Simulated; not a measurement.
# Charge state 0 of Bi_Si in SiO2 (P3_121)

Aim: the structure, spin and electronic states of Bi_Si in SiO2 (P3_121) with charge 0. The model is a cell of 72 host atoms with 1 Si taken out and 1 Bi put in.

Calculated with an electronic-structure code; plane-wave PAW DFT, r2SCAN; relaxation and single points of a defect supercell.

**1. The structure**

The cell holds 72 atoms: 23 Si, 48 O and 1 Bi. Cell: a = 9.842 Å, b = 9.842 Å, c = 10.833 Å, α = 90.0°, β = 90.0°, γ = 120.0°. It derives from SiO2 (space group P3_121). Nearest the centre at fractional (0.266, 0.266, 0.500): Bi10 at 0.00 Å, O9 at 1.61 Å, O14 at 1.61 Å, O16 at 1.62 Å, O4 at 1.62 Å, Si30 at 3.06 Å, Si38 at 3.06 Å, Si12 at 3.06 Å.

As a file:

```xyz
72
Lattice="9.8422 0.0000 0.0000 -4.9211 8.5236 0.0000 0.0000 0.0000 10.8331" Properties=species:S:1:pos:R:3 pbc="T T T"
Si    1.3066    2.2631    0.0000
Si   -1.1539    1.9987    3.6110
Si    2.3079    0.0000    1.8055
O     0.3072    1.7610    4.2497
O     0.7818    3.6474    0.6387
O    -1.0891    3.1152    2.4442
O     1.3715    1.1466    1.1668
O     3.2424    0.6144    2.9723
O     2.7678    2.5008    4.7778
Bi    1.3066    2.2631    5.4165
Si   -1.1539    1.9987    9.0276
Si    2.3079    0.0000    7.2220
O     0.3072    1.7610    9.6663
O     0.7818    3.6474    6.0552
O    -1.0891    3.1152    7.8608
O     1.3715    1.1466    6.5833
O     3.2424    0.6144    8.3889
O     2.7678    2.5008   10.1944
Si   -1.1539    6.5249    0.0000
Si   -3.6145    6.2605    3.6110
Si   -0.1527    4.2618    1.8055
O    -2.1533    6.0228    4.2497
O    -1.6787    7.9092    0.6387
O    -3.5496    7.3770    2.4442
O    -1.0891    5.4084    1.1668
O     0.7818    4.8762    2.9723
O     0.3072    6.7626    4.7778
Si   -1.1539    6.5249    5.4165
Si   -3.6145    6.2605    9.0276
Si   -0.1527    4.2618    7.2220
O    -2.1533    6.0228    9.6663
O    -1.6787    7.9092    6.0552
O    -3.5496    7.3770    7.8608
O    -1.0891    5.4084    6.5833
O     0.7818    4.8762    8.3889
O     0.3072    6.7626   10.1944
Si    6.2277    2.2631    0.0000
Si    3.7672    1.9987    3.6110
Si    7.2290    0.0000    1.8055
O     5.2283    1.7610    4.2497
O     5.7029    3.6474    0.6387
O     3.8320    3.1152    2.4442
O     6.2926    1.1466    1.1668
O     8.1635    0.6144    2.9723
O     7.6889    2.5008    4.7778
Si    6.2277    2.2631    5.4165
Si    3.7672    1.9987    9.0276
Si    7.2290    0.0000    7.2220
O     5.2283    1.7610    9.6663
O     5.7029    3.6474    6.0552
O     3.8320    3.1152    7.8608
O     6.2926    1.1466    6.5833
O     8.1635    0.6144    8.3889
O     7.6889    2.5008   10.1944
Si    3.7672    6.5249    0.0000
Si    1.3066    6.2605    3.6110
Si    4.7684    4.2618    1.8055
O     2.7678    6.0228    4.2497
O     3.2424    7.9092    0.6387
O     1.3715    7.3770    2.4442
O     3.8320    5.4084    1.1668
O     5.7029    4.8762    2.9723
O     5.2283    6.7626    4.7778
Si    3.7672    6.5249    5.4165
Si    1.3066    6.2605    9.0276
Si    4.7684    4.2618    7.2220
O     2.7678    6.0228    9.6663
O     3.2424    7.9092    6.0552
O     1.3715    7.3770    7.8608
O     3.8320    5.4084    6.5833
O     5.7029    4.8762    8.3889
O     5.2283    6.7626   10.1944
```

Screening for the image-charge correction: ε∞ = (2.49, 2.49, 2.52), ε0 = (4.64, 4.64, 4.86), computed on the host (DFPT, PBEsol, on the r2SCAN cell), and a cell off the functional's own equilibrium shifts the ionic part.

The cell's shortest repeat is 9.8 Å.

The run is spin-polarised, with the moment locked to 1 μB.

**2. Geometry, r2SCAN**

Random displacements of about 0.05 Å break the site symmetry at the start, so that the relaxation can reach a distorted minimum if there is one. Forces are taken at one point at (¼, ¼, ¼). The electron count is odd, so at least one spin is unpaired; this run locks the moment at 1 μB.

Input file q0_M1.relax/input.yaml:

```yaml
crystal:
  lattice:
    - [4.92110207, 0.0, 0.0]
    - [-2.46055103, 4.2617994, 0.0]
    - [0.0, 0.0, 5.41653476]
  atoms:
    - { symbol: Si, position: [0.53102872, 0.53102872, 0.0] }
    - { symbol: Si, position: [0.0, 0.46897128, 0.66666667] }
    - { symbol: Si, position: [0.46897128, 0.0, 0.33333333] }
    - { symbol: O, position: [0.26903805, 0.413213, 0.78458424] }
    - { symbol: O, position: [0.586787, 0.85582505, 0.11791757] }
    - { symbol: O, position: [0.14417495, 0.73096195, 0.4512509] }
    - { symbol: O, position: [0.413213, 0.26903805, 0.21541576] }
    - { symbol: O, position: [0.73096195, 0.14417495, 0.5487491] }
    - { symbol: O, position: [0.85582505, 0.586787, 0.88208243] }
  supercell: [2, 2, 2]
  defects: [{ substitution: { at: 9, symbol: Bi } }]
basis:
  ecutwfc: 500
  xc_grid: 2
hamiltonian:
  xc: r2scan
  pseudopotentials: { kind: paw, paw: { folder: soft_1 } }
kpoints:
  mp_grid: { grid: [1, 1, 1], shift: [0.25, 0.25, 0.25] }
magnetization:
  spin_polarized: true
  initial_magnetization: 1
  spin_locking: { lock_magnetization: hard }
scf:
  occupations: { method: fixed }
  max_iter: 60
output:
  forces: true
  charged_corrections: { epsilon: [2.49, 2.49, 2.52], static_epsilon: [4.64, 4.64, 4.86] }
relax:
  f_tol: 0.02
  max_steps: 80
  random_displacement: { amplitude: 0.05, seed: 4516 }
checkpoint:
  write: "../q0_M1.relax.run"
  compress: false
  write_wavefunctions: true
  write_every: 100000
```

The run is started by

```sh
dft run input.yaml --threads 4 --pin off --max-ram 15073MiB --backend cpu --events-out ev --progress --plain --runs-dir out
```

Numbers of over 12 decimals in the logs are rounded to 6 here.

Log:

```text
[... repeated set-up lines and file paths are left out, and long positions are rounded to six places ...]
Warning: This run holds its total moment fixed (magnetization.spin_locking.lock_magnetization: hard) and mixes its density by anderson or broyden (scf.mixing.algorithm, typed or taken by auto). [...]
Engine: dft, aarch64-unknown-linux-gnu
Pseudopotentials: kind: paw
Pseudopotential: Si, paw, valence charge 4, recommended cutoff 500 eV (meta_gga), soft_1/Si.paw
Pseudopotential: O, paw, valence charge 6, recommended cutoff 500 eV (meta_gga), soft_1/O.paw
Pseudopotential: Bi, paw, valence charge 15, recommended cutoff 500 eV (meta_gga), soft_1/Bi.paw
Functional definition: r2SCAN
  parameter k0 = 0.174
  parameter k1 = 0.065
  parameter a1 = 4.9479
  exchange = r2scan_x(k0 = k0, k1 = k1, a1 = a1)
  correlation = r2scan_c
Crystal: 72 atoms, lattice volume = 908.797 Å³
Basis set: ecut = 500 eV, 23025 PW (Γ), exchange–correlation on 144×144×160 points (8 copies of the dense FFT grid, shifted against one another)
Bands: 270, of which v1, the nominal top of the filled ones, is band 198 counted from 1 (197 counted from 0)
Symmetry: 1 space group operations
k-points: 1
Non-local potential: Si, projectors of the file, l = 0: 2, l = 1: 2, l = 2: 1
Non-local potential: O, projectors of the file, l = 0: 2, l = 1: 2, l = 2: 1
Non-local potential: Bi, projectors of the file, l = 0: 2, l = 1: 2, l = 2: 2, l = 3: 1
PAW form: soft (Blöchl's): semilocal exchange-correlation on the pseudo side does not see the compensation charge
PAW frozen core: Si, regenerated for the run's functional (the file was generated under x = pbe(κ = 0.804, μ = 0.219515), c = pbe(β = 0.066725))
PAW frozen core: O, regenerated for the run's functional (the file was generated under x = pbe(κ = 0.804, μ = 0.219515), c = pbe(β = 0.066725))
PAW frozen core: Bi, regenerated for the run's functional (the file was generated under x = pbe(κ = 0.804, μ = 0.219515), c = pbe(β = 0.066725))
PAW one-centre angular grid: Si, 302 points (default); XC on 160 Gauss nodes
PAW one-centre angular grid: O, 302 points (default); XC on 160 Gauss nodes
PAW one-centre angular grid: Bi, 590 points (default); XC on 160 Gauss nodes
Initial density: superposition of atomic densities (chi_scale 0.1, normalization cell, long waves kept (reshape's long-wave potential 0.36 eV rms))
Starting moments: Σ|m| = 1 μB on 72 of 72 sites
Initial wavefunctions: pseudopotential atomic-orbital guess
Functional: x = r2scan, c = r2scan; τ floored in thin density (d = 2e-4 eV/Å³)
SCF iter   1: F=—  HF=-54499.510264 eV  |F-HF|=—  |Δ(HF+E_count)|=         —  Δρ=6.68e-2 (↑6.68e-2 ↓6.65e-2)  dr2=1.49e2  dr2_τ=4.42e0  dr2_m=1.45e-1  M=1.000 μB ∫|m|=1.039 μB  β_m=1.20  ethr=3.10e-3  ⟨swp⟩=5.0  Hψ=2164  notcnv=0  defer=138
preconditioner: auto → Resta (q_TF=auto, 2.375 Å⁻¹)  ε∞=2.9  [insulator: Δε(μ)=2.960 eV  Ē_g=15.308 eV  n_scr=212 (ndim 8)  ℏωp=20.9 eV  f_vac=0.005  ε∞_Penn≈2.9]
spin=Collinear: Resta preconditioning applied to the charge; magnetization (m = ρ↑ − ρ↓) channel mixes plain (no charge-response kernel on spin).
SCF iter   2: F=—  HF=-54470.437931 eV  |F-HF|=—  |Δ(HF+E_count)|=    2.91e1  Δρ=3.33e-2 (↑3.32e-2 ↓3.33e-2)  dr2=3.96e1  dr2_τ=4.23e-1  dr2_m=5.29e-3  M=1.000 μB ∫|m|=1.098 μB  β_m=1.20  ethr=3.10e-3  ⟨swp⟩=3.0  Hψ=967  notcnv=0  defer=140  κ⁻¹=1.0e0(r=1)
SCF iter   3: F=—  HF=-54466.774229 eV  |F-HF|=—  |Δ(HF+E_count)|=    3.66e0  Δρ=1.63e-2 (↑1.63e-2 ↓1.62e-2)  dr2=4.93e0  dr2_τ=8.74e-2  dr2_m=2.94e-3  M=1.000 μB ∫|m|=1.088 μB  β_m=1.20  ethr=3.10e-3  ⟨swp⟩=3.0  Hψ=895  notcnv=0  defer=140  κ⁻¹=5.3e-2(r=2)
SCF iter   4: F=—  HF=-54467.286432 eV  |F-HF|=—  |Δ(HF+E_count)|=   5.12e-1  Δρ=1.02e-2 (↑1.02e-2 ↓1.02e-2)  dr2=1.65e0  dr2_τ=3.84e-2  dr2_m=1.26e-3  M=1.000 μB ∫|m|=1.075 μB  β_m=1.20  ethr=1.25e-3  ⟨swp⟩=2.0  Hψ=486  notcnv=0  defer=141  κ⁻¹=7.1e-3(r=3)
SCF iter   5: F=—  HF=-54467.539833 eV  |F-HF|=—  |Δ(HF+E_count)|=   2.53e-1  Δρ=1.45e-3 (↑1.35e-3 ↓1.45e-3)  dr2=5.49e-2  dr2_τ=1.31e-3  dr2_m=2.09e-3  M=1.000 μB ∫|m|=1.067 μB  β_m=1.20  ethr=4.17e-4  ⟨swp⟩=3.0  Hψ=757  notcnv=0  defer=141  κ⁻¹=4.3e-4(r=4)
SCF iter   6: F=—  HF=-54467.559820 eV  |F-HF|=—  |Δ(HF+E_count)|=   2.00e-2  Δρ=9.14e-4 (↑9.14e-4 ↓8.58e-4)  dr2=2.02e-2  dr2_τ=4.76e-4  dr2_m=1.40e-4  M=1.000 μB ∫|m|=1.065 μB  β_m=1.20  ethr=1.39e-5  ⟨swp⟩=2.0  Hψ=952  notcnv=0  defer=141  κ⁻¹=1.7e-4(r=5)
SCF iter   7: F=—  HF=-54467.569652 eV  |F-HF|=—  |Δ(HF+E_count)|=   9.83e-3  Δρ=4.54e-4 (↑4.36e-4 ↓4.54e-4)  dr2=4.14e-3  dr2_τ=1.21e-4  dr2_m=1.89e-5  M=1.000 μB ∫|m|=1.066 μB  β_m=1.20  ethr=5.11e-6  ⟨swp⟩=3.0  Hψ=808  notcnv=0  defer=141  κ⁻¹=2.5e-5(r=6)
SCF iter   8: F=—  HF=-54467.573363 eV  |F-HF|=—  |Δ(HF+E_count)|=   3.71e-3  Δρ=1.78e-4 (↑1.76e-4 ↓1.78e-4)  dr2=8.52e-4  dr2_τ=1.84e-5  dr2_m=4.94e-6  M=1.000 μB ∫|m|=1.067 μB  β_m=1.20  ethr=1.05e-6  ⟨swp⟩=2.5  Hψ=752  notcnv=0  defer=141  κ⁻¹=6.1e-6(r=7)
SCF iter   9: F=—  HF=-54467.573979 eV  |F-HF|=—  |Δ(HF+E_count)|=   6.17e-4  Δρ=6.36e-5 (↑6.25e-5 ↓6.36e-5)  dr2=1.04e-4  dr2_τ=1.94e-6  dr2_m=1.31e-6  M=1.000 μB ∫|m|=1.066 μB  β_m=1.20  ethr=2.16e-7  ⟨swp⟩=2.5  Hψ=772  notcnv=0  defer=141  κ⁻¹=1.2e-6(r=8)
SCF iter  10: F=—  HF=-54467.574054 eV  |F-HF|=—  |Δ(HF+E_count)|=   7.45e-5  Δρ=3.29e-5 (↑3.29e-5 ↓3.29e-5)  dr2=2.58e-5  dr2_τ=6.20e-7  dr2_m=7.66e-8  M=1.000 μB ∫|m|=1.066 μB  β_m=1.20  ethr=2.64e-8  ⟨swp⟩=2.0  Hψ=801  notcnv=0  defer=141  κ⁻¹=4.5e-7(r=8)
SCF iter  11: F=—  HF=-54467.574074 eV  |F-HF|=—  |Δ(HF+E_count)|=   1.97e-5  Δρ=1.36e-5 (↑1.30e-5 ↓1.36e-5)  dr2=3.71e-6  dr2_τ=1.14e-7  dr2_m=7.71e-8  M=1.000 μB ∫|m|=1.066 μB  β_m=1.20  ethr=2.53e-9  ⟨swp⟩=4.0  Hψ=1627  notcnv=0  κ⁻¹=6.5e-7(r=8)
SCF iter  12: F=-54467.574077 eV  HF=-54467.574077 eV  |F-HF|=7.94e-7  |Δ(HF+E_count)|=   2.91e-6  Δρ=6.42e-6 (↑6.39e-6 ↓6.42e-6)  dr2=9.19e-7  dr2_τ=2.31e-8  dr2_m=1.78e-8  M=1.000 μB ∫|m|=1.066 μB  ethr=9.38e-10  ⟨swp⟩=3.0  Hψ=1335  notcnv=0
SCF 1 converged in 12 iterations: F = -54467.574077 eV  dr2 = 9.19e-7
  greatest PAW one-centre occupation: 0.994 electrons in one spin orbital (limit 2), on the Bi atom at site 9 (counted from 0), in its partial waves of l = 2
relax step   1: F+E_penalty+E_count = -54467.57407735 eV  Δ(F+E_penalty+E_count) = +0.000e0 eV  max|allowed force component| = 2.793e1 eV/Å  Δτ_max = 0.0000 Å  (12 SCF iters, dr2 threshold 1.00e-5 eV, accepted)
[... the SCF cycles and remarks between the steps are left out from here to the last step ...]
[...]
SCF iter   2: F=—  HF=-54488.404519 eV  |F-HF|=—  |Δ(HF+E_count)|=   2.54e-2  Δρ=9.86e-4 (↑9.86e-4 ↓9.61e-4)  dr2=2.08e-2  dr2_τ=2.42e-4  dr2_m=6.80e-5  M=1.000 μB ∫|m|=1.179 μB  β_m=1.20  ethr=1.08e-5  ⟨swp⟩=3.5  Hψ=961  notcnv=0  defer=141  κ⁻¹=1.0e0(r=1)
SCF iter   3: F=—  HF=-54488.402822 eV  |F-HF|=—  |Δ(HF+E_count)|=   1.70e-3  Δρ=6.12e-4 (↑6.05e-4 ↓6.12e-4)  dr2=7.95e-3  dr2_τ=1.14e-4  dr2_m=9.45e-6  M=1.000 μB ∫|m|=1.179 μB  β_m=1.20  ethr=5.25e-6  ⟨swp⟩=2.0  Hψ=805  notcnv=0  defer=141  κ⁻¹=2.7e-2(r=2)
SCF iter   4: F=—  HF=-54488.402929 eV  |F-HF|=—  |Δ(HF+E_count)|=   1.07e-4  Δρ=1.65e-4 (↑1.65e-4 ↓1.61e-4)  dr2=4.79e-4  dr2_τ=1.04e-5  dr2_m=5.68e-6  M=1.000 μB ∫|m|=1.178 μB  β_m=1.20  ethr=2.01e-6  ⟨swp⟩=2.0  Hψ=805  notcnv=0  defer=141  κ⁻¹=1.9e-3(r=3)
SCF iter   5: F=—  HF=-54488.403084 eV  |F-HF|=—  |Δ(HF+E_count)|=   1.56e-4  Δρ=9.86e-5 (↑9.86e-5 ↓9.85e-5)  dr2=1.77e-4  dr2_τ=3.34e-6  dr2_m=8.22e-7  M=1.000 μB ∫|m|=1.178 μB  β_m=1.20  ethr=1.21e-7  ⟨swp⟩=2.0  Hψ=702  notcnv=0  defer=136  κ⁻¹=5.2e-4(r=4)
SCF iter   6: F=—  HF=-54488.403178 eV  |F-HF|=—  |Δ(HF+E_count)|=   9.32e-5  Δρ=2.86e-5 (↑2.86e-5 ↓2.85e-5)  dr2=1.52e-5  dr2_τ=3.55e-7  dr2_m=4.53e-7  M=1.000 μB ∫|m|=1.178 μB  β_m=1.20  ethr=4.47e-8  ⟨swp⟩=2.0  Hψ=801  notcnv=0  defer=134  κ⁻¹=1.1e-4(r=5)
SCF iter   7: F=—  HF=-54488.403921 eV  |F-HF|=—  |Δ(HF+E_count)|=   7.44e-4  Δρ=1.40e-5 (↑1.40e-5 ↓1.36e-5)  dr2=4.50e-6  dr2_τ=8.23e-8  dr2_m=1.15e-8  M=1.000 μB ∫|m|=1.178 μB  β_m=1.20  ethr=3.86e-9  ⟨swp⟩=2.0  Hψ=752  notcnv=0  defer=134  κ⁻¹=1.7e-5(r=6)
SCF iter   8: F=—  HF=-54488.403925 eV  |F-HF|=—  |Δ(HF+E_count)|=   3.28e-6  Δρ=6.71e-6 (↑6.29e-6 ↓6.71e-6)  dr2=9.51e-7  dr2_τ=2.04e-8  dr2_m=9.53e-9  M=1.000 μB ∫|m|=1.178 μB  β_m=1.20  ethr=1.14e-9  ⟨swp⟩=2.0  Hψ=801  notcnv=0  defer=134  κ⁻¹=2.9e-6(r=7)
SCF iter   9: F=—  HF=-54488.403926 eV  |F-HF|=—  |Δ(HF+E_count)|=   8.47e-7  Δρ=3.31e-6 (↑3.31e-6 ↓3.19e-6)  dr2=2.38e-7  dr2_τ=5.47e-9  dr2_m=1.43e-9  M=1.000 μB ∫|m|=1.178 μB  β_m=1.20  ethr=2.41e-10  ⟨swp⟩=2.0  Hψ=801  notcnv=0  defer=134  κ⁻¹=1.2e-6(r=8)
SCF iter  10: F=-54488.403926 eV  HF=-54488.403926 eV  |F-HF|=2.24e-8  |Δ(HF+E_count)|=   2.48e-7  Δρ=1.41e-6 (↑1.35e-6 ↓1.41e-6)  dr2=4.70e-8  dr2_τ=7.63e-10  dr2_m=2.59e-10  M=1.000 μB ∫|m|=1.178 μB  ethr=2.53e-11  ⟨swp⟩=4.5  Hψ=1628  notcnv=0
SCF 9 converged in 10 iterations: F = -54488.403926 eV  dr2 = 4.70e-8
relax step   9: F+E_penalty+E_count = -54488.40392581 eV  Δ(F+E_penalty+E_count) = -2.611e-3 eV  max|allowed force component| = 9.942e-3 eV/Å  Δτ_max = 0.0178 Å  (10 SCF iters, accepted)
NSCF: frozen V_eff on 1 k-points
the band table was solved once a step of the walk had ended and its energy, with any forces and stress, was formed, with the checks that follow a solve (2894 applications of the Hamiltonian). They found nothing against the state; [...]
iter 1 solved again at ethr=1.19e-11 eV; its pass at ethr=3.10e-3 eV (dr2=4.70e-8 eV) is discarded
SCF iter   1: F=—  HF=-54488.403926 eV  |F-HF|=—  |Δ(HF+E_count)|=         —  Δρ=1.41e-6 (↑1.35e-6 ↓1.41e-6)  dr2=4.70e-8  dr2_τ=7.63e-10  dr2_m=2.60e-10  M=1.000 μB ∫|m|=1.178 μB  β_m=1.20  ethr=1.19e-11  ⟨swp⟩=1.0  Hψ=1502  notcnv=0
SCF iter   2: F=-54488.403926 eV  HF=-54488.403926 eV  |F-HF|=1.74e-8  |Δ(HF+E_count)|=   1.10e-8  Δρ=9.78e-7 (↑9.64e-7 ↓9.78e-7)  dr2=2.54e-8  dr2_τ=3.62e-10  dr2_m=1.17e-11  M=1.000 μB ∫|m|=1.178 μB  ethr=1.19e-11  ⟨swp⟩=3.0  Hψ=1242  notcnv=0
SCF 10 converged in 2 iterations: F = -54488.403926 eV  dr2 = 2.54e-8
NSCF: frozen V_eff on 1 k-points
the band table was solved once a step of the walk had ended and its energy, with any forces and stress, was formed, with the checks that follow a solve (1879 applications of the Hamiltonian). They found nothing against the state; [...]
SCF converged after 2 iterations
Stability not checked: this state was not tested for a lower state beside it, because the mixer in use, unlike msr1, does not test its closes by its own steps (another_mixer; see scf.mixing.algorithm and scf.lower_state_search)
Magnetization: 1.0000 μB (198.0000 up, 197.0000 down)
Absolute magnetization: 1.1726 μB (∫|ρ↑−ρ↓|, with the PAW one-centre terms)
Spin contamination: 0.0051 ħ² per cell (⟨S²⟩ above its minimum at these occupations)
Per-site moments (μB) at R_I (Å): [(6.3612085681259385e-6, 0.665557), (8.57515176792668e-5, 0.659594), (-3.5757591921044043e-5, 0.663346), [... 69 left out ...]
Free energy (F): -54488.403926 eV
Harris-Foulkes:  -54488.403926 eV  (|F-HF|=1.74e-8)
Internal energy: -54488.403926 eV  (E = F + TS)
E sigma→0 (E₀):  -54488.403926 eV
Fermi energy:    3.838685 (↑ 3.838685, ↓ 2.405663) eV
--- Per-component energies (eV) ---
  E_band       = -1984.473227
  E_kinetic    = 9604.009535
  E_local      = -24634.863879  (includes V_loc(G=0)·N_el)
  E_nonlocal   = 3382.566095
  E_hartree    = 9073.905938
  E_xc         = -4808.681502
  E_vxc        = -6311.210511  (∫ρ·V_xc dr)
  E_paw        = -30572.163347  (= ΣΔE_a)
  E_vpaw       = -2568.093643  (= ΣTr[D̂ρ^β])
  E_aug_tail   = 0.013695  (compensation charges beyond the density's cutoff)
  E_vtau       = 395.293999  (kinetic-family band-sum trace: ∫τ·v_τ [+ j·A + Jᵃ·Aᵃ] dr)
  E_ewald      = -16530.774687
  E_core_change = -2.415774  (= ΣΔE_core)
  E_smearing   = -0.000000  (= −TS)
  E_closure    = -0.000000  (closes the sum)
  Σ components = -54488.403926   (vs F -54488.403926, Δ=0.00e0)
--- Forces (eV/Å), atoms counted from 1 ---
  atom   1  Si    -0.00108200     0.00157309     0.00602391
  atom   2  Si     0.00455046     0.00258202    -0.00125170
  [... 1 atom left out ...]
  atom   4  O      0.00039202    -0.00691915    -0.00348560
  [... 4 atoms left out ...]
  atom   9  O     -0.00840570    -0.00324283     0.00449386
  atom  10  Bi     0.00833766     0.00179305     0.00429739
  [... 1 atom left out ...]
  atom  12  Si    -0.00166504     0.00240943    -0.00946382
  [... 1 atom left out ...]
  atom  14  O      0.00111921     0.00814192     0.00459713
  [... 1 atom left out ...]
  atom  16  O     -0.00177422    -0.00337658    -0.00146338
  [... 13 atoms left out ...]
  atom  30  Si     0.00769398    -0.00960054    -0.00634963
  [... 1 atom left out ...]
  atom  32  O     -0.00133318     0.00283191     0.00289659
  [... 5 atoms left out ...]
  atom  38  Si    -0.00186420    -0.00381063    -0.00508732
  [... 34 atoms left out ...]
  max |Σ_I F_I| component: 1.28e-3 eV/Å
--- Band table (eV) ---
  k-point 0 ↑: bands = ["-19.5803", "-19.5537", "-19.3535", "-19.1398", [... 262 left out ...] "15.1426", "15.1628", "15.2893", "15.3100"]
  k-point 0 ↓: bands = ["-19.4667", "-19.4252", "-19.2300", "-19.0170", [... 262 left out ...] "15.1602", "15.1699", "15.2993", "15.3152"]
--- Relaxed structure (9 steps of the walk, 8 accepted, 0 SCFs on fresh bases) ---
  F+E_penalty+E_count = -54488.40392581 eV   max|allowed force component| = 9.942e-3 eV/Å
  atoms:
    - { symbol: Si, position: [0.274118, 0.272883, -0.000215] }
    - { symbol: Si, position: [-0.011063, 0.218225, 0.317720] }
    [... 1 atom left out ...]
    - { symbol: O, position: [0.118035, 0.167439, 0.348979] }
    [... 4 atoms left out ...]
    - { symbol: O, position: [0.486921, 0.301994, 0.452098] }
    - { symbol: Bi, position: [0.279178, 0.293756, 0.490989] }
    [... 1 atom left out ...]
    - { symbol: Si, position: [0.228947, 0.002248, 0.675158] }
    [... 1 atom left out ...]
    - { symbol: O, position: [0.340432, 0.505203, 0.577007] }
    [... 1 atom left out ...]
    - { symbol: O, position: [0.194397, 0.140025, 0.636628] }
    [... 13 atoms left out ...]
    - { symbol: Si, position: [0.234658, 0.527825, 0.680200] }
    [... 1 atom left out ...]
    - { symbol: O, position: [0.286749, 0.943591, 0.556087] }
    [... 5 atoms left out ...]
    - { symbol: Si, position: [0.522831, 0.229514, 0.330730] }
    [... 34 atoms left out ...]
```

Run time: 6.6 min. Hardware: 4 threads of Arm Neoverse V2, shared host; peak memory 3.7 GiB; 26 min of CPU time.

The steps of the relaxation:

```tsv
step	energy less that of the first step (eV)	largest force component (eV/Å)
1	0.0000	27.9310
2	-13.5381	9.4699
3	-19.1439	2.4038
4	-20.3654	0.8740
5	-20.8157	0.0926
6	-20.8223	0.0762
7	-20.8272	0.0561
8	-20.8245	0.1193
9	-20.8298	0.0099
```

Relaxation step 8 was tried and not accepted.

The atoms that moved most (Å, from the sites as typed, ahead of the random displacement, the mean shift of all atoms taken out):

```tsv
atom	dx	dy	dz	length
O14	0.081	0.660	0.193	0.692
O4	0.029	-0.333	-0.472	0.578
O9	0.537	0.074	0.117	0.554
O35	-0.299	0.143	0.289	0.440
O40	0.304	-0.051	-0.165	0.350
O16	-0.149	0.048	0.310	0.348
O34	-0.205	0.193	0.152	0.320
Si30	-0.137	0.238	0.144	0.310
```

The largest force component ends at 0.0099 eV/Å, within the tolerance of 0.02 eV/Å. The energy fell by 20.83 eV, counted from the randomly displaced start.

Neighbours of Bi10 at the end:

```tsv
atom	distance (Å)
O9	2.049
O16	2.052
O14	2.076
O4	2.111
Si2	3.180
O26	3.251
Si38	3.268
O45	3.272
Si30	3.273
Si12	3.322
```

[end of part 1 of 2]

[Logs are printed without paths, hosts, clocks, repeated set-up lines and the standing remarks that a program may print on its own settings, such as how far it seeks lower states.]

[Hosts, paths, dates, database ids (printed as entryN), source tags and the programs' standing remarks are cut or masked in the printed files.]

[A defect's name tells the site on which it was built; relaxed atoms can leave that site.]

[For some hosts the program warned that the k-mesh of the response run may be too coarse for force constants and the static dielectric constant; such warnings are not shown here.]
